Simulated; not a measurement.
The system is HfCrAgS4, space group Cm.

```
Hf Cr Ag S
1.0
     7.08908   -1.80092    0.00000
    14.17816    3.60184    0.00000
     4.54865    1.80092    5.54427
Hf Cr Ag S
2 2 2 8
Direct
  0.75326 0.99299 0.76728
  0.75326 0.49299 0.76728
  0.24618 0.00683 0.23252
  0.24618 0.50683 0.23252
  0.50165 0.99116 0.51934
  0.50165 0.49116 0.51934
  0.63806 0.82608 0.98590
  0.63806 0.32608 0.98590
  0.36649 0.16615 0.03419
  0.36649 0.66615 0.03419
  0.14334 0.83783 0.46768
  0.14334 0.33783 0.46768
  0.85101 0.17897 0.49308
  0.85101 0.67897 0.49308
```

Level of theory: PBEsol with U = 3.5 eV on Cr d; plane-wave spin-polarised DFT, collinear, default PAW files, self-consistent single point. Settings: cutoff 420 eV, 7×4×4 k-mesh, Fermi-Dirac occupations, smearing width 0.1 eV, search for lower states off, initial order antiferro q=(0,1/2,1/2) +-, supercell matrix ([1, 0, 0], [0, 2, 0], [0, 1, 1]), start orbitals matrices of the lowest run so far, PAW set soft 2, starting moments on Cr, summing to 0 μB. Functional: PBEsol with U = 3.5 eV on Cr d. The cell is a computed entry of a database, at its computed volume; whether it is the phase that this substance takes at low temperature was not checked, so the results belong to this structure alone. The program's own search for lower states was off in the run that this rests on.

What does the calculation give for the site moment?

Opposed moments of equal size cancel, so the cell has no net moment. Symmetry leaves 7 kinds of site among the 14 atoms, and equivalent atoms carry values of equal size. Of the site moment by atom, the largest in size is 2.93 μB, on Cr3.

Site moment by atom:

```csv
atom,site moment (μB)
Hf1,0.00
Hf2,0.00
Cr3,2.93
Cr4,-2.93
Ag5,0.01
Ag6,-0.01
S7,0.00
S8,0.00
S9,-0.04
S10,0.04
S11,-0.05
S12,0.05
S13,0.00
S14,0.00
```

Cost of the run (SCF, PBEsol+U, spin-polarised, HfCrAgS4, 14 atoms, k-mesh 7×4×4, cutoff 420 eV): 1.8 min of wall time on 4 threads of Arm Neoverse V1, shared host.

[Logs and program files are shortened in this print: banners, set-up blocks, solver, clock and traceback lines can be left out without a mark of their own.]

[Logs are printed without paths, hosts, clocks, repeated set-up lines and the standing remarks that a program may print on its own settings, such as how far it seeks lower states.]

[Hosts, paths, dates, database ids (printed as entryN), source tags and the programs' standing remarks are cut or masked in the printed files.]

[Where a cell is said to come from a database of computed structures, the database is the Materials Project.]
